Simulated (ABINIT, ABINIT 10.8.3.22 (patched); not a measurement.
# Quasiparticle gap of H (I4/mmm) in ABINIT

How does a plane-wave GW calculation on H (I4/mmm) run from the first input to the gap?

Method: PBEsol and many-body steps on it, plane waves, in ABINIT 10.8.3.22 (patched build).

Most raw output is cut from this account.

**1. Starting point**

The structure is tetragonal, space group I4/mmm (No. 139). Conventional cell: a = 4.318 Å, b = 4.318 Å, c = 3.707 Å, α = 90.00°, β = 90.00°, γ = 90.00°. Nearest to H lie 1 H at 0.74 Å.

Structure file:

```cif
data_structure
_symmetry_space_group_name_H-M 'I4/mmm'
_symmetry_Int_Tables_number 139
_cell_length_a 4.3181
_cell_length_b 4.3181
_cell_length_c 3.7067
_cell_angle_alpha 90.000
_cell_angle_beta 90.000
_cell_angle_gamma 90.000
_cell_volume 69.11
loop_
_atom_site_label
_atom_site_type_symbol
_atom_site_symmetry_multiplicity
_atom_site_Wyckoff_symbol
_atom_site_fract_x
_atom_site_fract_y
_atom_site_fract_z
_atom_site_occupancy
H1 H 4 e 0.00000 0.00000 0.89995 1
```

The cell and positions are those that the Materials Project relaxed with its own functionals (PBE, PBE+U or r2SCAN), kept fixed.

**2. Ground state**

This step: ABINIT 10.8.3.22 (patched build); DFT, PBEsol, plane waves, norm-conserving pseudopotentials.

The ground-state density comes first.

Input file run.abi:

```
acell 3*1.0 Angstrom
rprim 
  -2.159025810000 2.159025810000 1.853359060000
  2.159025810000 -2.159025810000 1.853359060000
  2.159025810000 2.159025810000 -1.853359060000
ntypat 1
znucl 1
natom 2
typat 1 1
xred 
  0.899945560000 0.899945560000 0.000000000000
  0.100054440000 0.100054440000 0.000000000000
pp_dirpath "pseudos"
pseudos "H.upf"
ecut 32
ngkpt 8 8 8
nshiftk 1
shiftk 0 0 0
kptopt 1
chksymbreak 0
nband 6
occopt 1
tolvrs 1e-10
nstep 60
prtwf 0
optforces 0
optstress 0
indata_prefix "in"
outdata_prefix "out"
tmpdata_prefix "tmp"
```

On the command line:

```sh
$ abinit run.abi > log
```

The job ended after 13 s (1 MPI rank of Intel Xeon 6975P-C (Granite Rapids), shared host; peak memory 0.08 GiB).

Numbers from this step:

```yaml
total_energy: -31.22 eV
gap: 9.439 eV
k_of_the_valence_top: 0.5, 0.5, 0.5
k_of_the_conduction_bottom: 0.5, 0, 0
least_direct_gap: 9.657 eV
```

The gap is indirect, with the least direct gap 0.22 eV higher.

**3. Bands along the symmetry lines**

The cheap functional maps the bands first; the places of the edges decide which points the dearer methods must see.

Input file run.abi:

```
acell 3*1.0 Angstrom
rprim 
  -2.159025810000 2.159025810000 1.853359060000
  2.159025810000 -2.159025810000 1.853359060000
  2.159025810000 2.159025810000 -1.853359060000
ntypat 1
znucl 1
natom 2
typat 1 1
xred 
  0.899945560000 0.899945560000 0.000000000000
  0.100054440000 0.100054440000 0.000000000000
pp_dirpath "pseudos"
pseudos "H.upf"
ecut 32
iscf -2
irdden 1
kptopt 0
nkpt 67
kpt 
  0.00000000 0.00000000 0.00000000
  0.00000000 0.00000000 0.06250000
  0.00000000 0.00000000 0.12500000
  0.00000000 0.00000000 0.18750000
  0.00000000 0.00000000 0.25000000
  0.00000000 0.00000000 0.31250000
  0.00000000 0.00000000 0.37500000
  0.00000000 0.00000000 0.43750000
  -0.00000000 0.00000000 0.50000000
  -0.06250000 0.06250000 0.50000000
  -0.12500000 0.12500000 0.50000000
  -0.18750000 0.18750000 0.50000000
  -0.25000000 0.25000000 0.50000000
  -0.31250000 0.31250000 0.50000000
  -0.37500000 0.37500000 0.50000000
  -0.43750000 0.43750000 0.50000000
  -0.50000000 0.50000000 0.50000000
  -0.43750000 0.43750000 0.43750000
  -0.37500000 0.37500000 0.37500000
  -0.31250000 0.31250000 0.31250000
  -0.25000000 0.25000000 0.25000000
  -0.18750000 0.18750000 0.18750000
  -0.12500000 0.12500000 0.12500000
  -0.06250000 0.06250000 0.06250000
  0.00000000 0.00000000 0.00000000
  0.05427785 0.05427785 -0.05427785
  0.10855571 0.10855571 -0.10855571
  0.16283357 0.16283357 -0.16283357
  0.21711142 0.21711142 -0.21711142
  0.27138927 0.27138927 -0.27138927
  0.32566713 0.32566713 -0.32566713
  0.37994499 0.37994499 -0.37994499
  0.43422284 0.43422284 -0.43422284
  -0.43422284 0.56577716 0.43422284
  -0.44244499 0.55755502 0.44244499
  -0.45066713 0.54933287 0.45066713
  -0.45888927 0.54111073 0.45888927
  -0.46711142 0.53288858 0.46711142
  -0.47533357 0.52466643 0.47533357
  -0.48355571 0.51644429 0.48355571
  -0.49177785 0.50822214 0.49177785
  -0.50000000 0.50000000 0.50000000
  0.00000000 0.00000000 0.50000000
  0.03125000 0.03125000 0.46875000
  0.06250000 0.06250000 0.43750000
  0.09375000 0.09375000 0.40625000
  0.12500000 0.12500000 0.37500000
  0.15625000 0.15625000 0.34375000
  0.18750000 0.18750000 0.31250000
  0.21875000 0.21875000 0.28125000
  0.25000000 0.25000000 0.25000000
  0.21875000 0.28125000 0.21875000
  0.18750000 0.31250000 0.18750000
  0.15625000 0.34375000 0.15625000
  0.12500000 0.37500000 0.12500000
  0.09375000 0.40625000 0.09375000
  0.06250000 0.43750000 0.06250000
  0.03125000 0.46875000 0.03125000
  0.00000000 0.50000000 0.00000000
  0.00000000 0.43750000 0.00000000
  0.00000000 0.37500000 0.00000000
  0.00000000 0.31250000 0.00000000
  0.00000000 0.25000000 0.00000000
  0.00000000 0.18750000 0.00000000
  0.00000000 0.12500000 0.00000000
  0.00000000 0.06250000 0.00000000
  0.00000000 0.00000000 0.00000000
istwfk *1
nband 8
nbdbuf 2
tolwfr 1e-08
nstep 40
prtwf 0
prtvol 0
indata_prefix "in"
outdata_prefix "out"
tmpdata_prefix "tmp"
```

On the command line:

```sh
$ abinit run.abi > log
```

Run time: 6.5 s. Hardware: 1 MPI rank; peak memory 0.07 GiB.

This step gave:

- gap: 9.437 eV
- k of the valence top: 0.4342, 0.4342, -0.4342
- k of the conduction bottom: 0, 0.5, 0
- least direct gap: 9.657 eV

The gap is 9.437 eV, −0.002 eV from the run before at this level.

Electronic bands along the path, in eV, zero at the top of the highest filled band; v1 is the highest filled band, c1 the lowest empty one:

```tsv
point	v1	c1	c2	c3	c4
Γ	-1.14	11.83	15.98	19.75	19.75
halfway	-0.82	10.99	15.27	16.58	20.03
X	-0.45	10.05	14.72	15.25	19.99
halfway	-0.24	11.01	13.77	13.96	18.22
M	0.00	13.10	13.15	13.15	15.16
halfway	-0.54	11.11	14.40	15.09	17.91
Γ	-1.14	11.83	15.98	19.75	19.75
halfway	-0.44	9.82	16.48	16.48	18.24
Z	0.00	12.05	13.33	13.33	15.35
jump to Z0	0.00	12.05	13.33	13.33	15.35
halfway	0.00	12.75	13.19	13.19	15.21
M	0.00	13.10	13.15	13.15	15.16
jump to X	-0.45	10.05	14.72	15.25	19.99
halfway	-0.31	10.72	11.71	16.08	18.92
P	-0.16	10.46	12.74	12.74	21.21
halfway	-0.19	9.82	13.49	14.23	19.21
N	-0.22	9.44	14.88	16.28	16.93
halfway	-0.71	10.50	15.65	17.81	18.25
Γ	-1.14	11.83	15.98	19.75	19.75
```

**4. Empty states on the mesh, 6×6×6 mesh, 28 bands**

The sums over transitions need many empty states on a uniform mesh; this step solves for them.

Input file run.abi:

```
acell 3*1.0 Angstrom
rprim 
  -2.159025810000 2.159025810000 1.853359060000
  2.159025810000 -2.159025810000 1.853359060000
  2.159025810000 2.159025810000 -1.853359060000
ntypat 1
znucl 1
natom 2
typat 1 1
xred 
  0.899945560000 0.899945560000 0.000000000000
  0.100054440000 0.100054440000 0.000000000000
pp_dirpath "pseudos"
pseudos "H.upf"
ecut 32
ngkpt 6 6 6
nshiftk 1
shiftk 0 0 0
kptopt 1
chksymbreak 0
iscf -2
irdden 1
istwfk *1
nband 28
nbdbuf 4
tolwfr 1e-09
nstep 60
prtvol 0
indata_prefix "in"
outdata_prefix "out"
tmpdata_prefix "tmp"
```

On the command line:

```sh
$ abinit run.abi > log
```

The job ended after 17 s (1 MPI rank; peak memory 0.08 GiB).

This step gave:

| Quantity | Value |
| --- | --- |
| gap | 9.439 eV |
| k of the valence top | 0.5, 0.5, 0.5 |
| k of the conduction bottom | 0.5, 0, 0 |
| least direct gap | 9.657 eV |
| k points computed | 30 |
| lowest point of the top converged band, above the valence top | 45.31 eV |

On this mesh the gap is 9.439 eV.

**5. Screening, 6×6×6 mesh, 24 bands, screening to 98 eV**

The RPA dielectric matrix is built and inverted for each q.

This step: RPA screening on PBEsol, plane waves, norm-conserving pseudopotentials.

run.abi: that of step 4 with these lines changed.

```diff
@@ -20,10 +20,11 @@
 chksymbreak 0
-iscf -2
-irdden 1
 istwfk *1
-nband 28
-nbdbuf 4
-tolwfr 1e-09
-nstep 60
-prtvol 0
+occopt 1
+irdwfk 1
+optdriver 3
+nband 24
+ecuteps 3.6
+inclvkb 2
+awtr 1
+symchi 1
 indata_prefix "in"
```

On the command line:

```sh
$ abinit run.abi > log
```

The job ended after 9.3 s (1 MPI rank; peak memory 0.17 GiB).

This step gave:

```yaml
eps_infinity_with_local_fields_on_this_mesh_along_the_program_s_q_direction: 1.286
the_same_without_local_fields: 1.371
plasma_frequency: 8.933 eV
plane_waves_in_the_screening_matrix: 71
```

Local fields lower ε∞ by 6 %.

**6. Self-energy, 6×6×6 mesh, 24 bands, screening to 98 eV**

The self-energy is evaluated for the states that the input lists, and the levels follow from it, in one-shot runs by the linearised quasiparticle equation.

This step: G0W0 on PBEsol, plane waves, norm-conserving pseudopotentials.

run.abi: that of step 5 with these lines changed.

```diff
@@ -23,8 +23,19 @@
 irdwfk 1
-optdriver 3
+optdriver 4
 nband 24
+gwcalctyp 0
+ecutsigx 32
+symsigma 1
+nkptgw 3
+kptgw 
+  0.5000000000 0.5000000000 0.5000000000
+  0.5000000000 0.0000000000 0.0000000000
+  0.0000000000 0.0000000000 0.0000000000
+bdgw 
+  1 4
+  1 3
+  1 3
 ecuteps 3.6
-inclvkb 2
-awtr 1
-symchi 1
+irdscr 1
+ppmodel 1
 indata_prefix "in"
```

On the command line:

```sh
$ abinit run.abi > log
```

Wall time 4.6 s (1 MPI rank); peak memory 0.18 GiB.

This step gave:

* G0W0 gap on the points computed: 15.74 eV
* starting gap on the mesh: 9.439 eV
* k of the valence top: 0.5, 0.5, 0.5
* k of the conduction bottom: 0.5, 0, 0
* Z at the valence top: 0.869
* Z at the conduction bottom: 0.928
* least direct G0W0 gap on the computed points: 16.01 eV

The gap on the mesh goes from 9.44 eV to 15.74 eV, a correction of +6.30 eV.

Limits: finite bands, cutoff and mesh. v1 is the top filled band, c1 the lowest empty one. The levels before and after the correction (eV, zero at the valence-band top of each column):

```tsv
	conduction bottom	valence top
Kohn-Sham	9.44	0.00
G0W0	15.74	0.00
```

```tsv
	level	energy (eV)
Kohn-Sham	(0.5 0.5 0.5) v1	0.000
Kohn-Sham	(0.5 0.5 0.5) c1	13.103
Kohn-Sham	(0.5 0.5 0.5) c2-c3	13.148
Kohn-Sham	(0.5 0 0) v1	-0.218
Kohn-Sham	(0.5 0 0) c1	9.439
Kohn-Sham	(0.5 0 0) c2	14.884
G0W0	(0.5 0.5 0.5) v1	0.000
G0W0	(0.5 0.5 0.5) c1	20.341
G0W0	(0.5 0.5 0.5) c2-c3	19.357
G0W0	(0.5 0 0) v1	-0.271
G0W0	(0.5 0 0) c1	15.740
G0W0	(0.5 0 0) c2	20.607
```

**7. Where the time went**

Times are wall times on 1 MPI rank of Intel Xeon 6975P-C (Granite Rapids), shared host, good to a factor of about two.

```tsv
step	time	share	memory (GiB)
ground state	13 s	25 %	0.08
bands along the symmetry lines	6.5 s	13 %	0.07
empty states on the mesh	17 s	33 %	0.08
screening	9.3 s	19 %	0.17
self-energy	4.6 s	9 %	0.18
```

**8. Summary of results**

| Quantity | Value |
| --- | --- |
| PBEsol gap | 9.44 eV, indirect |
| G0W0 gap on the mesh | 15.74 eV |
| GW settings | 6×6×6 mesh, 24 bands, screening to 98 eV, Godby-Needs plasmon pole |
| known limits | not at the basis limit |

What this shows: G0W0 moves the gap on the mesh from 9.44 eV to 15.74 eV (+6.30 eV), with Z of 0.87 and 0.93 at the edges. Local fields lower the RPA ε∞ on this mesh from 1.37 to 1.29. Only 3 of the mesh's irreducible points were corrected, so a valley elsewhere could overtake. Bands and cutoff are finite, so the gap is not at the basis limit. The miss can reach some tenths of an eV and take either sign; the mesh is an error of its own. In the G0W0 run levels were corrected at 3 k points alone, so a gap called «on the mesh» is the least over those, and an edge elsewhere would be missed.

[Paths, hosts, dates, memory and timing lines, banners, echoed tables and standing remarks are left out of the program output.]

[Logs are printed without paths, hosts, clocks, repeated set-up lines and the standing remarks that a program may print on its own settings, such as how far it seeks lower states.]

[Runs of the session that timed out or met a known fault of the program may be left out.]

[Hosts, paths, dates, database ids (printed as entryN), source tags and the programs' standing remarks are cut or masked in the printed files.]

[G0W0 gaps are taken among the corrected bands and points alone; a level outside them can change the order at an edge.]

[Where the unnamed code stands beside ABINIT at settings called matched, ABINIT's density can come from a denser mesh and the files from another edition; pairs whose starting gaps differed by over 0.03 eV were left out, so agreement reads better than it is.]
